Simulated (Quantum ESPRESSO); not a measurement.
**HgS (Cinnabar): zone-centre phonons**

Aim: the zone-centre modes of HgS (Cinnabar).

Main program and level: Quantum ESPRESSO 7.5; DFT LDA, scalar-relativistic, plane waves, GBRV ultrasoft pseudopotentials.

Most raw output is cut from this account.

### 1. The structure

The structure is trigonal, space group P3_221 (No. 154). The conventional cell has a = 4.145 Å, b = 4.145 Å, c = 9.496 Å, α = 90.00°, β = 90.00°, γ = 120.00°. Nearest to Hg lie 2 S at 2.37 Å. S has 2 Hg at 2.37 Å nearest. Farther neighbours and most contacts between anions are not listed.

Coordinates:

```cif
data_structure
_symmetry_space_group_name_H-M 'P3_221'
_symmetry_Int_Tables_number 154
_cell_length_a 4.1450
_cell_length_b 4.1450
_cell_length_c 9.4960
_cell_angle_alpha 90.000
_cell_angle_beta 90.000
_cell_angle_gamma 120.000
_cell_volume 141.29
loop_
_atom_site_label
_atom_site_type_symbol
_atom_site_symmetry_multiplicity
_atom_site_Wyckoff_symbol
_atom_site_fract_x
_atom_site_fract_y
_atom_site_fract_z
_atom_site_occupancy
Hg1 Hg 3 a 0.71980 0.00000 0.66667 1
S1 S 3 b 0.48890 0.00000 0.16667 1
```

### 2. A first look

A cheap run with smearing and empty bands tells whether the crystal has a gap, which decides between fixed occupations and smearing later on.

probe.in reads:

```
 &control
    calculation='scf',
    prefix='x',
    outdir='./tmp',
    pseudo_dir='./pseudo',
    tprnfor=.true.,
    tstress=.true.,
    verbosity='high',
 /
 &system
    ibrav=4,
    celldm(1)=7.83291479,
    celldm(3)=2.29095296,
    nat=6,
    ntyp=2,
    ecutwfc=40.0,
    ecutrho=240.0,
    occupations='smearing',
    smearing='gaussian',
    degauss=0.01,
 /
 &electrons
    conv_thr=1.0d-07,
    mixing_beta=0.7,
    electron_maxstep=100,
 /
ATOMIC_SPECIES
 Hg    200.5920  Hg.upf
 S      32.0600  S.upf
ATOMIC_POSITIONS crystal
 Hg     0.719800000   0.000000000   0.666666667
 Hg     0.000000000   0.719800000   0.333333333
 Hg     0.280200000   0.280200000   0.000000000
 S      0.488900000   0.000000000   0.166666667
 S      0.000000000   0.488900000   0.833333333
 S      0.511100000   0.511100000   0.500000000
K_POINTS automatic
 6 6 2 0 0 0
```

The run is started by

```sh
$ OMP_NUM_THREADS=1 mpirun -n 4 pw.x -nk 4 -in probe.in > probe.out
```

The job ended after 15 s (4 MPI ranks of Arm Neoverse V1, shared host).

Numbers from this step:

* volume per atom: 23.55 Å³
* pressure: -1.550 GPa
* gap on the k-mesh: 1.336 eV

A gap of 1.3 eV opens on this mesh, so the crystal is taken as an insulator; the start stands at -1.5 GPa.

### 3. Relaxing the cell and atoms

The relaxation runs at a cutoff a fifth above that of the response, since stress converges more slowly with the basis than frequencies do. Forces and stress are brought to rest with tight thresholds.

relax.in reads:

```
 &control
    calculation='vc-relax',
    prefix='x',
    outdir='./tmp',
    pseudo_dir='./pseudo',
    tprnfor=.true.,
    tstress=.true.,
    forc_conv_thr=2.0d-05,
    etot_conv_thr=1.0d-07,
    nstep=40,
 /
 &system
    ibrav=4,
    celldm(1)=7.83291479,
    celldm(3)=2.29095296,
    nat=6,
    ntyp=2,
    ecutwfc=48,
    ecutrho=288.0,
    occupations='fixed',
    nbnd=29,
 /
 &electrons
    conv_thr=1.0d-11,
    mixing_beta=0.7,
    electron_maxstep=100,
 /
 &ions
 /
 &cell
    press_conv_thr=0.2,
 /
ATOMIC_SPECIES
 Hg    200.5920  Hg.upf
 S      32.0600  S.upf
ATOMIC_POSITIONS crystal
 Hg     0.719800000   0.000000000   0.666666667
 Hg     0.000000000   0.719800000   0.333333333
 Hg     0.280200000   0.280200000   0.000000000
 S      0.488900000   0.000000000   0.166666667
 S      0.000000000   0.488900000   0.833333333
 S      0.511100000   0.511100000   0.500000000
K_POINTS automatic
 6 6 2 0 0 0
```

The run is started by

```sh
$ OMP_NUM_THREADS=1 mpirun -n 4 pw.x -nk 4 -in relax.in > relax.out
```

Run time: 8.9 min. Hardware: 4 MPI ranks; 36 min of CPU time.

Step by step (22 of 24):

```
step  energy less that of the first step (eV)  largest force (eV/Å)  pressure (GPa)  volume (Å³)
   1                                   0.0000                0.0697           -1.58       141.29
   2                                  -0.0099                0.1285           -1.07       140.16
   3                                  -0.0203                0.1959           -0.35       138.41
   4                                  -0.0273                0.2322            0.37       136.43
   5                                  -0.0321                0.2032            0.56       135.39
   6                                  -0.0382                0.1210            0.50       134.48
   8                                  -0.0433                0.1029           -0.05       134.07
   9                                  -0.0450                0.0966           -0.26       134.10
  10                                  -0.0471                0.0853           -0.41       133.98
  11                                  -0.0500                0.0811           -0.48       133.64
  12                                  -0.0532                0.0710           -0.44       132.95
  13                                  -0.0552                0.0356           -0.22       132.11
  14                                  -0.0556                0.0108           -0.08       131.94
  15                                  -0.0559                0.0134            0.06       131.89
  16                                  -0.0561                0.0199            0.11       131.88
  17                                  -0.0563                0.0216            0.13       131.88
  19                                  -0.0569                0.0094            0.07       131.91
  20                                  -0.0569                0.0032            0.03       131.93
  21                                  -0.0569                0.0003            0.00       131.94
  22                                  -0.0569                0.0001            0.00       131.94
  23                                  -0.0569                0.0002            0.00       131.94
  24                                  -0.0550                0.0002            0.02       131.94
```

| conventional cell, symmetrised | before | after | change |
| --- | --- | --- | --- |
| a (Å) | 4.145 | 4.047 | -2.4 % |
| b (Å) | 4.145 | 4.047 | -2.4 % |
| c (Å) | 9.496 | 9.300 | -2.1 % |
| volume (Å³/atom) | 23.55 | 21.99 | -6.6 % |

The atoms that moved most (Å, as changes of fractional coordinates times the final cell):

```
atom      dx      dy     dz  length
  S5  -0.052   0.090  0.000   0.104
  S4   0.104   0.000  0.000   0.104
  S6  -0.052  -0.090  0.000   0.104
 Hg2   0.050  -0.087  0.000   0.101
 Hg1  -0.101   0.000  0.000   0.101
 Hg3   0.050   0.087  0.000   0.101
```

The relaxed structure:

```
Hg S
1.0
     4.04745    0.00000    0.00000
    -2.02372    3.50519    0.00000
     0.00000    0.00000    9.30010
Hg S
3 3
Direct
  0.69491 0.00000 0.66667
  0.00000 0.69491 0.33333
  0.30509 0.30509 0.00000
  0.51470 0.00000 0.16667
  0.00000 0.51470 0.83333
  0.48530 0.48530 0.50000
```

The last row of the table of steps is pw.x's closing run on a basis chosen anew for the final cell, so its energy can jump.

Numbers from this step:

| Property | Result |
| --- | --- |
| volume per atom | 21.99 Å³ |
| pressure | 0.02433 GPa |
| gap on the k-mesh | 1.076 eV |

The volume changes by -6.6 % from the cell with which this run began.

### 4. Self-consistent run for the response

The response is built on this ground state, so it is converged far tighter than an energy would need. With a gap, occupations are fixed, which also allows the response to an electric field.

scf.in reads:

```
 &control
    calculation='scf',
    prefix='x',
    outdir='./tmp',
    pseudo_dir='./pseudo',
    tprnfor=.true.,
    tstress=.true.,
 /
 &system
    ibrav=4,
    celldm(1)=7.64856695,
    celldm(3)=2.29776926,
    nat=6,
    ntyp=2,
    ecutwfc=40.0,
    ecutrho=240.0,
    occupations='fixed',
    nbnd=29,
 /
 &electrons
    conv_thr=1.0d-12,
    mixing_beta=0.7,
    electron_maxstep=100,
 /
ATOMIC_SPECIES
 Hg    200.5920  Hg.upf
 S      32.0600  S.upf
ATOMIC_POSITIONS crystal
 Hg     0.694912022   0.000000000   0.666666667
 Hg     0.000000000   0.694912022   0.333333333
 Hg     0.305087978   0.305087978   0.000000000
 S      0.514697525   0.000000000   0.166666667
 S      0.000000000   0.514697525   0.833333333
 S      0.485302475   0.485302475   0.500000000
K_POINTS automatic
 6 6 2 0 0 0
```

The run is started by

```sh
$ OMP_NUM_THREADS=1 mpirun -n 4 pw.x -nk 4 -in scf.in > scf.out
```

The job ended after 22 s (4 MPI ranks; 89 s of CPU time).

This step gave:

| Quantity | Value |
| --- | --- |
| pressure | 0.04133 GPa |

The cell stands at 0.041 GPa, close enough for phonons.

### 5. Zone-centre response

At q = 0 one unit cell holds all displacements; symmetry groups them into irreducible representations that are solved one by one. The response to a field gives ε∞ and the Born charges, which polar modes need.

ph.in reads:

```
phonons
 &inputph
    prefix='x',
    outdir='./tmp',
    fildyn='g.dyn',
    tr2_ph=1.0d-18,
    epsil=.true.,
 /
0.000000000000 0.000000000000 0.000000000000
```

The run is started by

```sh
$ OMP_NUM_THREADS=1 mpirun -n 4 ph.x -nk 4 -in ph.in > ph.out
```

It took 22 min on 4 MPI ranks; 89 min of CPU time.

Read from the output:

| Item | Value |
| --- | --- |
| miss of the charge sum rule | 0.3168 e |
| largest acoustic frequency at the zone centre before the sum rule | -5.54 cm⁻¹ |
| highest optical zone-centre mode (no LO-TO term) | 329.7 cm⁻¹ |
| lowest optical zone-centre mode | 33.24 cm⁻¹ |
| mean high-frequency dielectric constant | 10.79 |
| largest Born charge in size (third of the trace) | 2.262 e |

Born charge (rows field, columns displacement), before the sum rule (e), principal values of the symmetric part by kind of site:

| atom | atoms with these values | low | middle | high | mean |
| --- | --- | --- | --- | --- | --- |
| Hg1 | 3 | 1.74 | 2.40 | 2.54 | 2.23 |
| S4 | 3 | -2.93 | -2.21 | -1.65 | -2.26 |

In full for Hg1:

```
 1.74  0.00  0.00
 0.00  2.50 -0.21
 0.00  0.32  2.44
```

High-frequency dielectric tensor:

```
 9.82  0.00  0.00
 0.00  9.82  0.00
 0.00  0.00 12.73
```

The acoustic modes at Γ come out as far as 5.5 cm⁻¹ from zero, where they should vanish, a small numerical error; the Born charges miss their sum rule by 0.32 e, too much: mesh or cutoff is short for the field response.

### 6. Zone-centre analysis

A rigid shift of the crystal must cost nothing, but grids and finite bases break this; the acoustic sum rule is imposed before the matrix is diagonalised again. With Born charges the intensities follow, and the static dielectric tensor.

dynmat.in reads:

```
 &input
    fildyn='g.dyn',
    asr='crystal',
    fileig='dynmat.eig',
    lperm=.true.,
 /
```

The run is started by

```sh
$ dynmat.x -in dynmat.in > dynmat.out
```

Run time: 0.47 s. Hardware: 1 thread.

Read from the output:

```yaml
lowest_optical_zone_centre_mode: 33.2 cm⁻¹
mean_static_dielectric_constant: 25.10
```

Unit eigenvectors of the mass-weighted matrix after the sum rule; no LO-TO term. Modes at Γ, with each element's share of the kinetic energy:

```csv
mode,frequency (cm⁻¹),Hg %,S %
1,0.0,86,14
2,0.0,86,14
3,0.0,86,14
4,33.2,90,10
5,41.6,99,1
6,43.5,96,4
7,43.5,96,4
8,84.8,89,11
9,84.8,89,11
10,120.6,5,95
11,120.6,5,95
12,121.6,5,95
13,239.1,1,99
14,266.9,11,89
15,266.9,11,89
16,325.8,12,88
17,325.8,12,88
18,329.7,19,81
```

Displacements in mode 4 (33.2 cm⁻¹), the largest set to 1:
```
Hg1  0.00  1.00 -0.11
Hg2 -0.87 -0.50 -0.11
Hg3  0.87 -0.50 -0.11
S4   0.00 -0.47  0.69
S5   0.41  0.24  0.69
S6  -0.41  0.24  0.69
```

Displacements in mode 9 (84.8 cm⁻¹), the largest set to 1:
```
Hg1  0.00 -0.01  1.00
Hg2  0.07 -0.13 -0.50
Hg3 -0.07 -0.13 -0.50
S4   0.00  0.42 -0.28
S5  -0.13  0.65  0.14
S6   0.13  0.65  0.14
```

Degenerate modes summed, no LO-TO term. Infrared lines, with heights relative to the strongest:

```csv
position (cm⁻¹),lines merged,"IR intensity, relative"
33,1,5.3
42,1,0.0
44,2,2.3
85,2,17
121,2,100
122,1,64
239,1,0.0
267,2,36
326,2,32
330,1,56
```

Static dielectric tensor (ions relaxed, fixed cell):

```
21.42  0.00  0.00
 0.00 21.42  0.00
 0.00  0.00 32.45
```

The rule moves no optical mode by more than 0.1 cm⁻¹.

### 7. Sum rules set otherwise: a sum rule for molecules or wires on a crystal

This rule also removes rotations, which suits molecules and not a crystal; it is tried to see the harm.

dynmat.in reads:

```
 &input
    fildyn='g.dyn',
    asr='zero-dim',
    fileig='dynmat.eig',
    lperm=.true.,
 /
```

The run is started by

```sh
$ dynmat.x -in dynmat.in > dynmat.out
```

Run time: 0.46 s. Hardware: 1 thread.

The run ended normally, but on settings that are not sound.

The fault: a sum rule for molecules or wires on a crystal; 3 optical modes are projected out to zero frequency, as if they were rotations, and the static dielectric tensor is spoilt.

For a crystal the rule has to be 'simple' or 'crystal'.

Zone-centre frequencies as printed; negative means imaginary. Modes:

```
mode  frequency (cm⁻¹)
   1                 0
   2                 0
   3                 0
   4                 0
   5                 0
   6                 0
   7             41.39
   8             61.56
   9             67.41
  10              85.8
  11             113.6
  12             119.4
  13             165.4
  14             217.5
  15             258.3
  16             308.6
  17             322.4
  18             329.2
```

### 8. Sum rules set otherwise (asr simple)

The rule can be imposed in more than one way; the choices should agree where the raw error is small.

dynmat.in reads:

```
 &input
    fildyn='g.dyn',
    asr='simple',
    fileig='dynmat.eig',
    lperm=.true.,
 /
```

The run is started by

```sh
$ dynmat.x -in dynmat.in > dynmat.out
```

Wall time 0.46 s (1 thread).

This step gave:

- highest optical zone-centre mode (no LO-TO term): 329.8 cm⁻¹
- lowest optical zone-centre mode: 33.7 cm⁻¹
- mean static dielectric constant: 24.94

Zone-centre frequencies as printed; negative means imaginary. Modes:

```csv
mode,frequency (cm⁻¹)
1,-0.01
2,0
3,0
4,33.7
5,41.9
6,43.84
7,43.84
8,84.94
9,84.94
10,120.7
11,120.7
12,121.8
13,239.2
14,267
15,267
16,325.8
17,325.8
18,329.8
```

Against the first rule no mode moves by more than 0.6 cm⁻¹.

### 9. Modes along a direction of q (1 0 0)

A longitudinal polar mode sets up a macroscopic field that stiffens it; the term hangs on the direction from which q goes to zero.

dynmat.in reads:

```
 &input
    fildyn='g.dyn',
    asr='crystal',
    fileig='dynmat.eig',
    q(1)=1.0,
    q(2)=0.0,
    q(3)=0.0,
 /
```

The run is started by

```sh
$ dynmat.x -in dynmat.in > dynmat.out
```

Elapsed: 0.46 s, on 1 thread.

Read from the output:

| Item | Value |
| --- | --- |
| highest mode moved by the LO-TO term | 332.3 cm⁻¹ |

Zone-centre frequencies as printed; negative means imaginary. Modes:

```csv
mode,frequency (cm⁻¹)
1,0
2,0
3,0
4,33.2
5,41.57
6,43.5
7,44.68
8,84.77
9,88.76
10,120.5
11,121.6
12,157.7
13,239.1
14,266.9
15,274.7
16,325.8
17,329.7
18,332.3
```

The field moves 5 modes; the highest of them now lies at 332 cm⁻¹, where the highest that moved away lay at 326.

### 10. Modes along a direction of q (0 0 1)

dynmat.in reads:

```
 &input
    fildyn='g.dyn',
    asr='crystal',
    fileig='dynmat.eig',
    q(1)=0.0,
    q(2)=0.0,
    q(3)=1.0,
 /
```

The run is started by

```sh
$ dynmat.x -in dynmat.in > dynmat.out
```

Run time: 0.46 s. Hardware: 1 thread.

This step gave:

```
highest mode moved by the LO-TO term : 344.7 cm⁻¹
```

Zone-centre frequencies as printed; negative means imaginary. Modes:

```csv
mode,frequency (cm⁻¹)
1,0
2,0
3,0
4,39.45
5,41.57
6,43.5
7,43.5
8,84.77
9,84.77
10,120.5
11,120.5
12,156.3
13,239.1
14,266.9
15,266.9
16,325.8
17,325.8
18,344.7
```

The field moves 3 modes; the highest of them now lies at 345 cm⁻¹, where the highest that moved away lay at 330.

### 11. Modes along a direction of q (1 1 1)

dynmat.in reads:

```
 &input
    fildyn='g.dyn',
    asr='crystal',
    fileig='dynmat.eig',
    q(1)=1.0,
    q(2)=1.0,
    q(3)=1.0,
 /
```

The run is started by

```sh
$ dynmat.x -in dynmat.in > dynmat.out
```

Run time: 0.46 s. Hardware: 1 thread.

This step gave:

- highest mode moved by the LO-TO term: 338.6 cm⁻¹

Zone-centre frequencies as printed; negative means imaginary. Modes:

```
mode  frequency (cm⁻¹)
   1                 0
   2                 0
   3                 0
   4             35.34
   5             41.57
   6              43.5
   7             44.44
   8             84.77
   9             87.33
  10             120.5
  11             121.2
  12             157.2
  13             239.1
  14             266.9
  15             271.4
  16             325.8
  17             326.9
  18             338.6
```

The field moves 8 modes; the highest of them now lies at 339 cm⁻¹, where the highest that moved away lay at 330.

### 12. What came out

| Quantity | Value |
| --- | --- |
| space group after relaxation | P3_221 |
| volume per atom | 22.0 Å³ |
| gap on the k-mesh | 1.08 eV |
| highest optical zone-centre mode (no LO-TO term) | 329.7 cm⁻¹ |
| lowest optical zone-centre mode | 33.2 cm⁻¹ |
| highest mode moved by the LO-TO term (probably not converged in the k mesh) | 344.7 cm⁻¹ |
| mean high-frequency dielectric constant (probably not converged in the k mesh) | 10.8 |
| largest Born charge in size (third of the trace) (probably not converged in the k mesh) | 2.26 e |
| mean static dielectric constant (probably not converged in the k mesh) | 25.1 |
| imaginary optical modes at the zone centre (no q mesh in this session) | none |

**Reading.** At the LDA level the optical modes of HgS (Cinnabar) at the zone centre (no LO-TO term) run from 33 to 330 cm⁻¹. Along the directions run, the highest mode that the macroscopic field moves lies at 345 cm⁻¹. Lattice motion raises the mean dielectric constant from 10.79 to 25.10. The Born charges miss their sum rule by 0.32 e, a sign that the k mesh or the cutoff is short for the field response. ε∞, the Born charges and what follows from them are probably not converged in the k mesh. Of the 15 optical modes, 3 are infrared active alone, 2 are Raman active alone and 10 are both infrared and Raman active. These are harmonic frequencies at zero temperature: anharmonic shifts and linewidths and thermal expansion are left out. Spin-orbit coupling is left out, which can matter for the heavy elements here.

[Host names and launcher messages were left out of these logs when they were recorded.]

[Logs are printed without paths, hosts, clocks, repeated set-up lines and the standing remarks that a program may print on its own settings, such as how far it seeks lower states.]

[Hosts, paths, dates, database ids (printed as entryN), source tags and the programs' standing remarks are cut or masked in the printed files.]
